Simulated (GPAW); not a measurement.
# Core-hole calculation of the S K edge in NaTiS2 (R3m), part 3 of 3

Aim: the near-edge shape at the S K edge of NaTiS2 (R3m), and what the core hole does to it.

GPAW 26.7.0; X-ray absorption from dipole matrix elements to empty bands, plane-wave PAW LDA.

So far. Step 7 (Spectrum with XCH, S atom 3): Main maxima below 24 eV (height): 2.0 eV (1.28), 3.7 eV (0.94), 8.3 eV (1.76), 15.0 eV (0.97) and 19.9 eV (0.88).  Step 7 (Spectrum with XCH, S atom 3): The total-energy difference is 2473.69 eV. With the free-atom term of -16.82 eV for this edge, the photon energy is 2456.87 eV.

### Step 8. Spectrum with HCH, S atom 2

The holes are 6.1 Å apart. The data set carries half a charge, which charge=0 leaves uncompensated but for the background. Half a hole is Slater's transition state, a compromise that weakens the attraction. After the field has converged, empty bands are computed with the density fixed and the dipole matrix elements are summed.

Changed against the first core-hole run: core hole from full to half.

xas.py reads:

```python
import numpy as np
from ase import Atoms
from ase.parallel import parprint, paropen
from gpaw import GPAW, PW, FermiDirac, Mixer, MixerDif, setup_paths
from gpaw.test import gen
setup_paths.insert(0, '.')
gen('S', name='hch1s', xcname='LDA', corehole=(1, 0, 0.5), write_xml=True)
from gpaw.mpi import world
world.barrier()

atoms = Atoms('Ti3S6Na3',
    cell=[[0, 6.08451377, 0],
     [5.26934349, 3.04225688, 0],
     [-1.75644783, -1.01408563, -6.79023947]],
    scaled_positions=[[0, 0.99775388, 0.99326164],
     [0.33333333, 0.33108721, 0.99326164],
     [0.66666667, 0.66442055, 0.99326164],
     [0, 0.40145353, 0.20436059],
     [0.33333333, 0.73478686, 0.20436059],
     [0.66666667, 0.0681202, 0.20436059],
     [0, 0.59437098, 0.78311294],
     [0.33333333, 0.92770431, 0.78311294],
     [0.66666667, 0.26103765, 0.78311294],
     [0, 0.1664236, 0.4992708],
     [0.33333333, 0.49975693, 0.4992708],
     [0.66666667, 0.83309027, 0.4992708]],
    pbc=True)
atoms.calc = calc = GPAW(legacy_gpaw=True, mode=PW(500, force_complex_dtype=True), xc='LDA', setups={3: 'hch1s'},
    kpts={'size': (3, 3, 3), 'gamma': True}, occupations=FermiDirac(0.1),
    charge=0, mixer=Mixer(0.1, 5, 50), maxiter=150,
    convergence={'density': 0.0001, 'eigenstates': 1e-6}, txt='scf.txt')
energy = atoms.get_potential_energy() + calc.get_reference_energy()
ef = calc.get_fermi_level()
out = dict(energy=energy, fermi=ef, forces=atoms.get_forces().tolist())
parprint(f'all-electron energy {energy:.4f} eV, Fermi level {ef:.4f} eV')
ev = np.array([[calc.get_eigenvalues(k, s) for k in range(len(calc.get_ibz_k_points()))] for s in range(calc.get_number_of_spins())])
out['homo'], out['lumo'], out['counts'] = ev[ev < ef].max(), ev[ev > ef].min(), sorted(set((ev < ef).sum((0, 2)).tolist()))
out['filled'] = (ev[:, 0] < ef).sum(1).tolist()

from ase.units import Ha
from gpaw.xas import dipole_matrix_elements
nb = int(calc.get_number_of_electrons() / 2) + 147
top, nb = nb, nb + 8 + nb // 12
nscf = calc.fixed_density(kpts={'size': (4, 4, 3), 'gamma': True}, nbands=nb,
    convergence={'bands': top, 'eigenstates': 5e-3}, maxiter=60, txt='nscf.txt')
cell = atoms.cell.array
ops = [cell.T @ U.T @ np.linalg.inv(cell.T) for U in nscf.wfs.kd.symmetry.op_scc]
E = np.arange(-6, 34, 0.1)
fwhm = np.interp(E, [4, 25], [0.9, 3.5])
Y, X, zero, highest = 0, 0, 1e9, 1e9
for spin in range(nscf.get_number_of_spins()):
    wfs = nscf.wfs
    mine = wfs.bd.get_slice()  # this rank's bands
    A = dipole_matrix_elements(wfs.setups[3])
    eps = np.zeros((wfs.kd.nibzkpts, nb))
    d = np.zeros((3, A.shape[1], wfs.kd.nibzkpts, nb), complex)
    for kpt in wfs.kpt_u:
        if kpt.s == spin and 3 in kpt.P_ani:
            eps[kpt.k, mine] = kpt.eps_n * Ha
            d[:, :, kpt.k, mine] = (kpt.weight * wfs.nspins / 2) ** 0.5 * np.inner(A, kpt.P_ani[3])
    world.sum(eps)
    world.sum(d)
    T = np.einsum('amkn,bmkn->abkn', d, d.conj()).real
    T = sum(np.einsum('ai,ijkn,bj->abkn', R, T, R) for R in ops) / len(ops)
    empty = eps > ef
    zero, highest = min(zero, eps[empty].min()), min(highest, eps[:, top - 1].min())
    lines = [(eps, T, empty)] if spin == 0 else lines + [(eps, T, empty)]
for eps, T, empty in lines:
    f = np.einsum('aakn->akn', T).reshape(3, -1)
    x = eps.ravel() - zero
    w = np.interp(x, E, fwhm) / 2.35482
    g = np.exp(-0.5 * ((E[:, None] - x) / w) ** 2) / (w * (2 * np.pi) ** 0.5)
    Y = Y + (f * empty.ravel()) @ g.T
    X = X + (f * ~empty.ravel()) @ g.T
out.update(E=E.round(2).tolist(), xas=Y.tolist(), xes=X.tolist(), zero=zero, valid=highest - zero, nk=len(eps), nb=nb)
for i in range(0, len(E), 10):
    parprint(f'{E[i]:7.2f}', *(f'{v:10.3e}' for v in Y[:, i]))
import json
with paropen('out.json', 'w') as f:
    json.dump(out, f)
```

Command:

```
$ OMP_NUM_THREADS=1 mpirun -n 4 gpaw python xas.py
```

Numbers of over 12 decimals in the logs are rounded to 6 here.

Log:

```text
Input parameters:
  convergence: {density: 0.0001,
                eigenstates: 1e-06}
  kpts: {gamma: True,
         size: (3, 3, 3)}
  maxiter: 150
  mixer: {backend: pulay,
          beta: 0.1,
          method: separate,
          nmaxold: 5,
          weight: 50}
  mode: {ecut: 500.0,
         force_complex_dtype: True,
         name: pw}
  occupations: {fixmagmom: False,
                name: fermi-dirac,
[...]
*p    :     0.525881
*d    :     0.000000
--------------------------------

Diagonalizing with gridspacing h=0.050

state   all-electron     PAW
-------------------------------
3s:      -0.872749    -0.873465
3p:      -0.474119    -0.474660
*d:                   -0.023368
*f:                    0.031416
-------------------------------
all-electron energy -146524.4299 eV, Fermi level 5.9509 eV
[...]
32.00  2.542e-06  2.538e-06  2.487e-06
  33.00  2.943e-06  2.945e-06  2.558e-06
[key lines of the parts left out:]
Converged after 16 iterations.
Dipole moment: (-1.244136, -0.718302, -4.719689) |e|*Ang
Free energy:    -79.399216
Fermi level: 5.95087
```

Run time: 3.3 min. Hardware: 4 MPI ranks of AMD EPYC 7R13 (Zen 3), shared host; peak memory 0.56 GiB.

```tsv
E (eV)	first run	this run
-2.0	0.00	0.00
-1.0	0.00	0.00
0.0	0.43	0.46
1.0	0.72	0.82
2.0	1.35	1.35
3.0	0.68	0.65
4.0	0.89	0.87
5.0	0.55	0.49
6.0	1.11	0.71
7.0	1.64	1.27
8.0	1.77	1.56
9.0	1.61	1.76
10.0	1.08	1.50
11.0	0.85	1.08
12.0	0.75	0.85
13.0	0.82	0.78
14.0	0.93	0.88
15.0	0.93	0.96
16.0	0.87	0.92
17.0	0.88	0.88
18.0	0.91	0.91
19.0	0.93	0.94
20.0	0.90	0.93
21.0	0.83	0.87
22.0	0.77	0.79
23.0	0.73	0.74
24.0	0.72	0.71
25.0	0.73	0.69
26.0	0.76	0.71
27.0	0.79	0.74
28.0	0.81	0.76
29.0	0.83	0.78
30.0	0.86	0.79
31.0	0.92	0.82
32.0	1.03	0.88
```

The scaled spectrum changes by 20 % r.m.s. The highest intensity below 16 eV goes from 8.4 eV (1.81) to 9.2 eV (1.77).

### Step 9. Reference energy of the cell

The cell and mesh change for the next run, so it gets a reference energy of its own.

scf.py reads:

```python
import numpy as np
from ase import Atoms
from ase.parallel import parprint, paropen
from gpaw import GPAW, PW, FermiDirac, Mixer, MixerDif, setup_paths
from gpaw.test import gen
setup_paths.insert(0, '.')
gen('S', name='nch1s', xcname='LDA', corehole=(1, 0, 0), write_xml=True)
from gpaw.mpi import world
world.barrier()

atoms = Atoms('TiS2Na',
    cell=[[-1.75644783, 3.04225688, 0],
     [1.75644783, 3.04225688, 0],
     [1.75644783, -1.01408563, -6.79023947]],
    scaled_positions=[[0.99550776, 0.00224612, 0.99326164],
     [0.80290706, 0.59854647, 0.20436059],
     [0.18874196, 0.40562902, 0.78311294],
     [0.3328472, 0.8335764, 0.4992708]],
    pbc=True)
atoms.calc = calc = GPAW(legacy_gpaw=True, mode=PW(500, force_complex_dtype=True), xc='LDA', setups={1: 'nch1s'},
    kpts={'size': (6, 6, 6), 'gamma': True}, occupations=FermiDirac(0.1),
    charge=0, mixer=Mixer(0.1, 5, 50), maxiter=150,
    convergence={'density': 0.0001, 'eigenstates': 1e-6}, txt='scf.txt')
energy = atoms.get_potential_energy() + calc.get_reference_energy()
ef = calc.get_fermi_level()
out = dict(energy=energy, fermi=ef, forces=atoms.get_forces().tolist())
parprint(f'all-electron energy {energy:.4f} eV, Fermi level {ef:.4f} eV')
ev = np.array([[calc.get_eigenvalues(k, s) for k in range(len(calc.get_ibz_k_points()))] for s in range(calc.get_number_of_spins())])
out['homo'], out['lumo'], out['counts'] = ev[ev < ef].max(), ev[ev > ef].min(), sorted(set((ev < ef).sum((0, 2)).tolist()))
out['filled'] = (ev[:, 0] < ef).sum(1).tolist()
import json
with paropen('out.json', 'w') as f:
    json.dump(out, f)
```

Command:

```
$ OMP_NUM_THREADS=1 mpirun -n 4 gpaw python scf.py
```

Log:

```text
Input parameters:
  convergence: {density: 0.0001,
                eigenstates: 1e-06}
  kpts: {gamma: True,
         size: (6, 6, 6)}
  maxiter: 150
  mixer: {backend: pulay,
          beta: 0.1,
          method: separate,
          nmaxold: 5,
          weight: 50}
  mode: {ecut: 500.0,
         force_complex_dtype: True,
         name: pw}
  occupations: {fixmagmom: False,
                name: fermi-dirac,
[...]
warnings.warn('Using symmetrized grid: ({},{},{}).\n'.format(*N_c))
<dir> UserWarning: Using symmetrized grid: (40,40,40).

  warnings.warn('Using symmetrized grid: ({},{},{}).\n'.format(*N_c))
<dir> UserWarning: Initial realspace grid (20,20,40) inconsistent with symmetries.
  warnings.warn(
<dir> UserWarning: Using symmetrized grid: (40,40,40).

  warnings.warn('Using symmetrized grid: ({},{},{}).\n'.format(*N_c))
all-electron energy -49245.7670 eV, Fermi level 6.0514 eV
[key lines of the parts left out:]
Converged after 13 iterations.
Dipole moment: (1.419411, 0.401012, -1.617004) |e|*Ang
Free energy:    -23.987710
Fermi level: 6.05141
```

The job ended after 72 s (4 MPI ranks; peak memory 0.29 GiB; 4.8 min of CPU time).

### Step 10. Spectrum with XCH, S atom 2

A smaller cell brings the holes closer; here they are 3.5 Å apart.

Changed against the first core-hole run: supercell atoms from 12 to 4; the field's mesh follows (3×3×3 to 6×6×6).

xas.py reads:

```python
import numpy as np
from ase import Atoms
from ase.parallel import parprint, paropen
from gpaw import GPAW, PW, FermiDirac, Mixer, MixerDif, setup_paths
from gpaw.test import gen
setup_paths.insert(0, '.')
gen('S', name='fch1s', xcname='LDA', corehole=(1, 0, 1), write_xml=True)
from gpaw.mpi import world
world.barrier()

atoms = Atoms('TiS2Na',
    cell=[[-1.75644783, 3.04225688, 0],
     [1.75644783, 3.04225688, 0],
     [1.75644783, -1.01408563, -6.79023947]],
    scaled_positions=[[0.99550776, 0.00224612, 0.99326164],
     [0.80290706, 0.59854647, 0.20436059],
     [0.18874196, 0.40562902, 0.78311294],
     [0.3328472, 0.8335764, 0.4992708]],
    pbc=True)
atoms.calc = calc = GPAW(legacy_gpaw=True, mode=PW(500, force_complex_dtype=True), xc='LDA', setups={1: 'fch1s'},
    kpts={'size': (6, 6, 6), 'gamma': True}, occupations=FermiDirac(0.1),
    charge=-1, mixer=Mixer(0.1, 5, 50), maxiter=150,
    convergence={'density': 0.0001, 'eigenstates': 1e-6}, txt='scf.txt')
energy = atoms.get_potential_energy() + calc.get_reference_energy()
ef = calc.get_fermi_level()
out = dict(energy=energy, fermi=ef, forces=atoms.get_forces().tolist())
parprint(f'all-electron energy {energy:.4f} eV, Fermi level {ef:.4f} eV')
ev = np.array([[calc.get_eigenvalues(k, s) for k in range(len(calc.get_ibz_k_points()))] for s in range(calc.get_number_of_spins())])
out['homo'], out['lumo'], out['counts'] = ev[ev < ef].max(), ev[ev > ef].min(), sorted(set((ev < ef).sum((0, 2)).tolist()))
out['filled'] = (ev[:, 0] < ef).sum(1).tolist()

from ase.units import Ha
from gpaw.xas import dipole_matrix_elements
nb = int(calc.get_number_of_electrons() / 2) + 51
top, nb = nb, nb + 8 + nb // 12
nscf = calc.fixed_density(kpts={'size': (7, 7, 7), 'gamma': True}, nbands=nb,
    convergence={'bands': top, 'eigenstates': 5e-3}, maxiter=60, txt='nscf.txt')
cell = atoms.cell.array
ops = [cell.T @ U.T @ np.linalg.inv(cell.T) for U in nscf.wfs.kd.symmetry.op_scc]
E = np.arange(-6, 34, 0.1)
fwhm = np.interp(E, [4, 25], [0.9, 3.5])
Y, X, zero, highest = 0, 0, 1e9, 1e9
for spin in range(nscf.get_number_of_spins()):
    wfs = nscf.wfs
    mine = wfs.bd.get_slice()  # this rank's bands
    A = dipole_matrix_elements(wfs.setups[1])
    eps = np.zeros((wfs.kd.nibzkpts, nb))
    d = np.zeros((3, A.shape[1], wfs.kd.nibzkpts, nb), complex)
    for kpt in wfs.kpt_u:
        if kpt.s == spin and 1 in kpt.P_ani:
            eps[kpt.k, mine] = kpt.eps_n * Ha
            d[:, :, kpt.k, mine] = (kpt.weight * wfs.nspins / 2) ** 0.5 * np.inner(A, kpt.P_ani[1])
    world.sum(eps)
    world.sum(d)
    T = np.einsum('amkn,bmkn->abkn', d, d.conj()).real
    T = sum(np.einsum('ai,ijkn,bj->abkn', R, T, R) for R in ops) / len(ops)
    empty = eps > ef
    zero, highest = min(zero, eps[empty].min()), min(highest, eps[:, top - 1].min())
    lines = [(eps, T, empty)] if spin == 0 else lines + [(eps, T, empty)]
for eps, T, empty in lines:
    f = np.einsum('aakn->akn', T).reshape(3, -1)
    x = eps.ravel() - zero
    w = np.interp(x, E, fwhm) / 2.35482
    g = np.exp(-0.5 * ((E[:, None] - x) / w) ** 2) / (w * (2 * np.pi) ** 0.5)
    Y = Y + (f * empty.ravel()) @ g.T
    X = X + (f * ~empty.ravel()) @ g.T
out.update(E=E.round(2).tolist(), xas=Y.tolist(), xes=X.tolist(), zero=zero, valid=highest - zero, nk=len(eps), nb=nb)
for i in range(0, len(E), 10):
    parprint(f'{E[i]:7.2f}', *(f'{v:10.3e}' for v in Y[:, i]))
import json
with paropen('out.json', 'w') as f:
    json.dump(out, f)
```

Command:

```
$ OMP_NUM_THREADS=1 mpirun -n 4 gpaw python xas.py
```

Log:

```text
Input parameters:
  charge: -1
  convergence: {density: 0.0001,
                eigenstates: 1e-06}
  kpts: {gamma: True,
         size: (6, 6, 6)}
  maxiter: 150
  mixer: {backend: pulay,
          beta: 0.1,
          method: separate,
          nmaxold: 5,
          weight: 50}
  mode: {ecut: 500.0,
         force_complex_dtype: True,
         name: pw}
  occupations: {fixmagmom: False,
[...]
warnings.warn('Using symmetrized grid: ({},{},{}).\n'.format(*N_c))
<dir> UserWarning: Initial realspace grid (20,20,40) inconsistent with symmetries.
  warnings.warn(
<dir> UserWarning: Using symmetrized grid: (40,40,40).

  warnings.warn('Using symmetrized grid: ({},{},{}).\n'.format(*N_c))
all-electron energy -46771.9643 eV, Fermi level 6.8754 eV
[...]
32.00  3.511e-06  3.511e-06  2.484e-06
  33.00  3.739e-06  3.739e-06  2.687e-06
[key lines of the parts left out:]
Converged after 16 iterations.
Dipole moment: (1.245645, 0.549929, -1.202357) |e|*Ang
Free energy:    -35.209382
Fermi level: 6.87540
```

Wall time 3.9 min (4 MPI ranks); peak memory 0.45 GiB.

These settings depart from the first run's and aren't meant as converged.

Against the first run the r.m.s. difference is 21 %. The highest intensity below 16 eV goes from 8.4 eV (1.81) to 7.3 eV (1.81).

```tsv
E (eV)	first run	this run
-2.0	0.00	0.00
-0.5	0.09	0.08
1.0	0.72	0.77
2.5	1.01	1.12
4.0	0.89	0.68
5.5	0.81	1.28
7.0	1.64	1.77
8.5	1.80	1.37
10.0	1.08	0.81
11.5	0.78	0.62
13.0	0.82	0.84
14.5	0.94	0.92
16.0	0.87	0.88
17.5	0.90	0.93
19.0	0.93	0.91
20.5	0.86	0.76
22.0	0.77	0.71
23.5	0.72	0.68
25.0	0.73	0.71
26.5	0.77	0.76
28.0	0.81	0.80
29.5	0.85	0.88
31.0	0.92	1.05
```

### Step 11. What the core hole does

Both curves are counted from their own zero, so only the shift of weight within the empty states shows.

```tsv
E (eV)	no hole	XCH
-2.0	0.00	0.00
-1.0	0.00	0.00
0.0	0.41	0.43
1.0	0.87	0.72
2.0	1.17	1.35
3.0	0.91	0.68
4.0	0.90	0.89
5.0	0.46	0.55
6.0	0.62	1.11
7.0	1.09	1.64
8.0	1.35	1.77
9.0	1.68	1.61
10.0	1.66	1.08
11.0	1.18	0.85
12.0	0.89	0.75
13.0	0.85	0.82
14.0	0.94	0.93
15.0	0.93	0.93
16.0	0.89	0.87
17.0	0.90	0.88
18.0	0.94	0.91
19.0	0.94	0.93
20.0	0.92	0.90
21.0	0.87	0.83
22.0	0.81	0.77
23.0	0.77	0.73
24.0	0.72	0.72
25.0	0.67	0.73
26.0	0.66	0.76
27.0	0.70	0.79
28.0	0.74	0.81
29.0	0.75	0.83
30.0	0.74	0.86
31.0	0.74	0.92
32.0	0.78	1.03
```

With each curve scaled to its own mean, the area from −2 to 6 eV with the hole is 5.1 against 5.0, and the centre of weight from −1 to 20 eV moves by -0.2 eV (first and strongest maxima below 20 eV: 0.8 eV (0.92), 2.5 eV (1.65), 9.5 eV (1.77) and 14.4 eV (0.95) without the hole, 0.7 eV (0.76), 2.1 eV (1.35), 3.7 eV (1.03) and 8.4 eV (1.81) with it); the shape changes all the same, by 26 % r.m.s.

### Step 12. Site by site

```tsv
atom	surroundings	onset shift (eV)	energy of the highest intensity below 16 eV
2	3 Ti at 2.48 Å and 3 Na at 2.85 Å (distorted trigonal prismatic, site symmetry 3m)	+0.00	8.4
3	3 Ti at 2.48 Å and 3 Na at 2.80 Å (distorted octahedral, site symmetry 3m)	+0.03	8.3
```

On one energy scale, from the first site's zero:

```tsv
E (eV)	atom 2	atom 3
-2.0	0.00	0.00
-1.0	0.00	0.00
0.0	0.43	0.41
1.0	0.72	0.74
2.0	1.35	1.27
3.0	0.68	0.61
4.0	0.89	0.87
5.0	0.55	0.65
6.0	1.11	1.16
7.0	1.64	1.55
8.0	1.77	1.71
9.0	1.61	1.56
10.0	1.08	1.09
11.0	0.85	0.90
12.0	0.75	0.88
13.0	0.82	0.92
14.0	0.93	0.93
15.0	0.93	0.97
16.0	0.87	0.92
17.0	0.88	0.85
18.0	0.91	0.84
19.0	0.93	0.86
20.0	0.90	0.88
21.0	0.83	0.85
22.0	0.77	0.79
23.0	0.73	0.75
24.0	0.72	0.75
25.0	0.73	0.77
26.0	0.76	0.78
27.0	0.79	0.78
28.0	0.81	0.77
29.0	0.83	0.77
30.0	0.86	0.79
31.0	0.92	0.84
32.0	1.03	0.98
```

### Step 13. Outcome

```yaml
absorber_and_edge: S K, atom 2 of the ground-state input (counted from 1)
surroundings: 3 Ti at 2.48 Å and 3 Na at 2.85 Å (distorted trigonal prismatic, site symmetry 3m)
highest_intensity_below_16_ev: 8.4 eV above the zero, height 1.81
photon_energy_of_the_zero_with_the_added_terms: 2456.8 eV (raw 2473.7 eV; LDA puts this hole about 9 eV below PBE, itself good to a few eV)
```

What this shows: The S K edge of atom 2, with 3 Ti at 2.48 Å and 3 Na at 2.85 Å (distorted trigonal prismatic, site symmetry 3m), has its highest intensity of the first 16 eV at 8.4 eV above the zero, near 2465 eV in photon energy (LDA puts this hole about 9 eV below PBE, itself good to a few eV), 1.8 times the mean level of the first 20 eV (Gaussian full width 0.9 eV up to 4 eV, rising linearly to 3.5 eV at 25 eV). The S K spectra of the 2 sites differ in shape by up to 6 % r.m.s. after the best shift, and their zeros spread over 0.03 eV. With each curve scaled to its own mean, the area from −2 to 6 eV with the hole is 5.1 against 5.0, and the centre of weight from −1 to 20 eV moves by -0.2 eV (first and strongest maxima below 20 eV: 0.8 eV (0.92), 2.5 eV (1.65), 9.5 eV (1.77) and 14.4 eV (0.95) without the hole, 0.7 eV (0.76), 2.1 eV (1.35), 3.7 eV (1.03) and 8.4 eV (1.81) with it); the shape changes all the same, by 26 % r.m.s. Changing the core hole from full to half alters the shape by 20 % r.m.s., a modest effect on the whole. A cell with holes 3.5 Å apart changes the curve by 21 % r.m.s. (16 % after the best shift). 1 further run of this session is left out of this account as redundant. The primitive cell holds an odd number of electrons, so a spin-paired run has to come out metallic; that is right for a metal, but some such compounds are magnetic or distorted insulators. The holes are only 6.1 Å apart, so the shape is probably not converged with cell size; no larger cell was run here. The mesh is coarse (0.31 Å⁻¹ between points), so small maxima may be mesh ripples. The structure is a computed Materials Project entry and may be a hypothetical form.

[Banner, clock and machine lines of the logs are left out without a mark of their own.]

[Logs are printed without paths, hosts, clocks, repeated set-up lines and the standing remarks that a program may print on its own settings, such as how far it seeks lower states.]

[Hosts, paths, dates, database ids (printed as entryN), source tags and the programs' standing remarks are cut or masked in the printed files.]

[Lists of maxima count a maximum above −3 eV only where it reaches 4 % of the highest in the window and stands out from its surroundings by 2 % of it (1.5 % where it reaches 55 %); shoulders and weaker maxima are passed over, and of the rest the first, up to two pre-edge ones and the few strongest are named.]
